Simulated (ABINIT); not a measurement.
# Beyond one shot: Te2W (P6_3/mmc), part 3 of 3

How far does self-consistency move the gap of Te2W (P6_3/mmc)?

ABINIT 10.8.3; PBEsol and many-body steps on it, plane waves. Known limits of the many-body steps: not at the basis limit; mesh may overstate the screening; no spin-orbit coupling; coarse k mesh.

So far. Step 8 (evGW0, cycle 4): Against the cycle before, the gap moves by −0.003 eV. Step 11 (evGW, cycle 1): Against G0W0 in ABINIT (3×3×1 mesh, 260 bands, screening to 130.6 eV, Godby-Needs plasmon pole), the gap moves by +0.111 eV.

## (13) Screening, 3×3×1 mesh, 260 bands, screening to 130.6 eV

This step: RPA screening on PBEsol from quasiparticle energies, plane waves, norm-conserving pseudopotentials.

File run.abi:

```
acell 3*1.0 Angstrom
rprim 
  3.561546647824 -0.000000000006 0.000000000000
  -1.780773323907 3.084389873782 0.000000000000
  0.000000000000 0.000000000000 14.847225700000
ntypat 2
znucl 52 74
natom 6
typat 1 1 1 1 2 2
xred 
  0.333333333333 0.666666666667 0.870815100000
  0.666666666667 0.333333333333 0.129184900000
  0.666666666667 0.333333333333 0.370815100000
  0.333333333333 0.666666666667 0.629184900000
  0.333333333333 0.666666666667 0.250000000000
  0.666666666667 0.333333333333 0.750000000000
pp_dirpath "pseudos"
pseudos "Te.upf, W.upf"
ecut 58
ngkpt 3 3 1
nshiftk 1
shiftk 0 0 0
kptopt 1
chksymbreak 0
istwfk *1
occopt 1
irdwfk 1
optdriver 3
nband 260
ecuteps 4.8
inclvkb 2
awtr 1
symchi 1
irdqps 1
gwcalctyp 10
nqptdm 2
qptdm 
  0.3333333333 0.0000000000 0.0000000000
  0.3333333333 0.3333333333 0.0000000000
indata_prefix "in"
outdata_prefix "out"
tmpdata_prefix "tmp"
```

File mrgscr.stdin:

```
2
merged
q0_SCR
out_SCR
1
```

Run with:

```
$ OMP_NUM_THREADS=1 mpirun -n 8 abinit run.abi > log; mrgscr < mrgscr.stdin
```

Numbers of over 12 decimals in the logs are rounded to 6 here.

Output:

```text
.Version 10.8.3 of ABINIT. v10.8.2 released Aug 2026.

 Symmetries : space group P6_3/m m c (#194); Bravais hP (primitive hexag.)
[... echo of the input left out ...]
== DATASET  1 ==================================================================
-   mpi_nproc: 8, omp_nthreads: 1 (-1 if OMP is not activated)

--- !DatasetInfo
iteration_state: {dtset: 1, }
dimensions: {natom: 6, nkpt: 3, mband: 260, nsppol: 1, nspinor: 1, nspden: 1, mpw: 23257, }
cutoff_energies: {ecut:  58.0, pawecutdg:  -1.0, }
[...]
q-point number  2        q = ( 0.333333, 0.333333, 0.000000) [r.l.u.]
--------------------------------------------------------------------------------
[... chi0 elements left out ...]
  Average fulfillment of the sum rule on Im[epsilon] for q-point    3 :     56.97  [%]

== END DATASET(S) ==============================================================
================================================================================

 -outvars: echo values of variables after computation  --------
           etotal      0.0000000000E+00
            nband         260
             nkpt           3
          spgroup         194
 [... the other variables as echoed above ...]

 Calculation completed.
```

The job ended after 47 s (8 MPI ranks of Arm Neoverse V1, shared host; peak memory 5.4 GiB).

This step gave:

```
plasma frequency                    : 32.38 eV
plane waves in the screening matrix : 561
```

This screening reads the quasiparticle levels of the cycle before.

## (14) evGW, cycle 2

This step: evGW on PBEsol, plane waves, norm-conserving pseudopotentials.

Edit run.abi of step 13 so:

```diff
@@ -27,14 +27,20 @@
 irdwfk 1
-optdriver 3
+optdriver 4
 nband 260
-ecuteps 4.8
-inclvkb 2
-awtr 1
-symchi 1
-irdqps 1
 gwcalctyp 10
-nqptdm 2
-qptdm 
+ecutsigx 58
+symsigma 1
+nkptgw 3
+kptgw 
+  0.0000000000 0.0000000000 0.0000000000
   0.3333333333 0.0000000000 0.0000000000
   0.3333333333 0.3333333333 0.0000000000
+bdgw 
+  49 68
+  49 68
+  49 68
+ecuteps 4.8
+irdscr 1
+ppmodel 1
+irdqps 1
 indata_prefix "in"
```

Run with:

```
$ OMP_NUM_THREADS=1 mpirun -n 8 abinit run.abi > log
```

Output:

```text
.Version 10.8.3 of ABINIT. v10.8.2 released Aug 2026.

 Symmetries : space group P6_3/m m c (#194); Bravais hP (primitive hexag.)
[... echo of the input left out ...]
== DATASET  1 ==================================================================
-   mpi_nproc: 8, omp_nthreads: 1 (-1 if OMP is not activated)

--- !DatasetInfo
iteration_state: {dtset: 1, }
dimensions: {natom: 6, nkpt: 3, mband: 260, nsppol: 1, nspinor: 1, nspden: 1, mpw: 23257, }
cutoff_energies: {ecut:  58.0, pawecutdg:  -1.0, }
[...]
Convergence of QP corrections
 >>>>> For spin  1 <<<<<
.  kptgw no:  1; Maximum DeltaE = ( -15.015  -0.000) for band index:  1
.  kptgw no:  2; Maximum DeltaE = ( -13.879   0.000) for band index:  6
.  kptgw no:  3; Maximum DeltaE = ( -14.646  -0.000) for band index:  6

== END DATASET(S) ==============================================================
================================================================================

 -outvars: echo values of variables after computation  --------
           etotal      0.0000000000E+00
            nband         260
             nkpt           3
          spgroup         194
 [... the other variables as echoed above ...]

 Calculation completed.
```

It took 2.5 min on 8 MPI ranks; peak memory 6.7 GiB; 20 min of CPU time.

Numbers from this step:

```
quasiparticle gap on the points computed              : 1.536 eV
gap of the density functional on the mesh             : 0.9402 eV
k of the valence top                                  : 0.3333, 0.3333, 0
k of the conduction bottom                            : 0.3333, 0.3333, 0
least direct quasiparticle gap on the computed points : 1.536 eV
```

Against the cycle before, the gap moves by +0.000 eV.

## (15) The runs together

Times are wall times on 8 MPI ranks of Arm Neoverse V1, shared host, good to a factor of about two. A run's time includes the screening step that it read.

```
           run   mesh  bands  screening cutoff (eV)  DFT gap (eV)  gap on the mesh (eV)  direct (eV)  ε∞ used     time
          G0W0  3×3×1    260                  130.6         0.940                 1.425        1.425    27.60  3.3 min
evGW0, cycle 1  3×3×1    260                  130.6         0.940                 1.566        1.566    27.60  5.4 min
evGW0, cycle 2  3×3×1    260                  130.6         0.940                 1.466        1.466    27.60  5.4 min
evGW0, cycle 3  3×3×1    260                  130.6         0.940                 1.482        1.482    27.60  5.4 min
evGW0, cycle 4  3×3×1    260                  130.6         0.940                 1.479        1.479    27.60  5.4 min
 evGW, cycle 1  3×3×1    260                  130.6         0.940                 1.536        1.536    21.53  5.5 min
 evGW, cycle 2  3×3×1    260                  130.6         0.940                 1.536        1.536    20.96  5.5 min
```

## (16) Results

```json
{"G0W0": "1.425 eV", "evGW0, cycle 1": "1.566 eV", "evGW0, cycle 2": "1.466 eV", "evGW0, cycle 3": "1.482 eV", "evGW0, cycle 4": "1.479 eV", "evGW, cycle 1": "1.536 eV", "evGW, cycle 2": "1.536 eV", "known limits": "not at the basis limit; mesh may overstate the screening; no spin-orbit coupling; coarse k mesh"}
```

Only the bands that the input lists are updated; the others, empty or deep, keep the functional's energies or take a rigid shift. The evGW loop starts from the last levels of evGW0, so its cycles and time come on top of those. evGW0 ends at 1.48 eV, +0.05 eV from G0W0, after 4 cycles that took 10 min beside the first screening; the last moved the gap by 0.003 eV. evGW ends at 1.54 eV, +0.11 eV from G0W0, after 2 cycles that took 11 min beside the first screening; the last moved the gap by 0.000 eV. The first cycle of evGW0 takes the full correction, without the factor Z, so it overshoots the one-shot value. Bands and cutoff are finite, so the gap is not at the basis limit. The miss can reach some tenths of an eV and take either sign; the mesh is an error of its own. In the G0W0 runs levels were corrected at 2 k points alone, so a gap called «on the mesh» is the least over those, and an edge elsewhere would be missed. The 3×3×1 mesh is coarse for this cell, which bears on the long-range parts of exchange and screening. For the PBEsol start: The RPA ε∞ on this mesh reaches over 25; with a narrow direct gap a coarse mesh can overstate it, and the correction is then too small. In the updated screening the q = 0 part is built from Kohn-Sham bands under a rigid shift, the other q from the quasiparticle levels. The many-body steps are scalar-relativistic: spin-orbit coupling is not in them.

[Paths, hosts, dates, memory and timing lines, banners, echoed tables and standing remarks are left out of the program output.]

[Logs are printed without paths, hosts, clocks, repeated set-up lines and the standing remarks that a program may print on its own settings, such as how far it seeks lower states.]

[Runs of the session that timed out or met a known fault of the program may be left out.]

[Hosts, paths, dates, database ids (printed as entryN), source tags and the programs' standing remarks are cut or masked in the printed files.]

[G0W0 gaps are taken among the corrected bands and points alone; a level outside them can change the order at an edge.]

[Where the unnamed code stands beside ABINIT at settings called matched, ABINIT's density can come from a denser mesh and the files from another edition; pairs whose starting gaps differed by over 0.03 eV were left out, so agreement reads better than it is.]
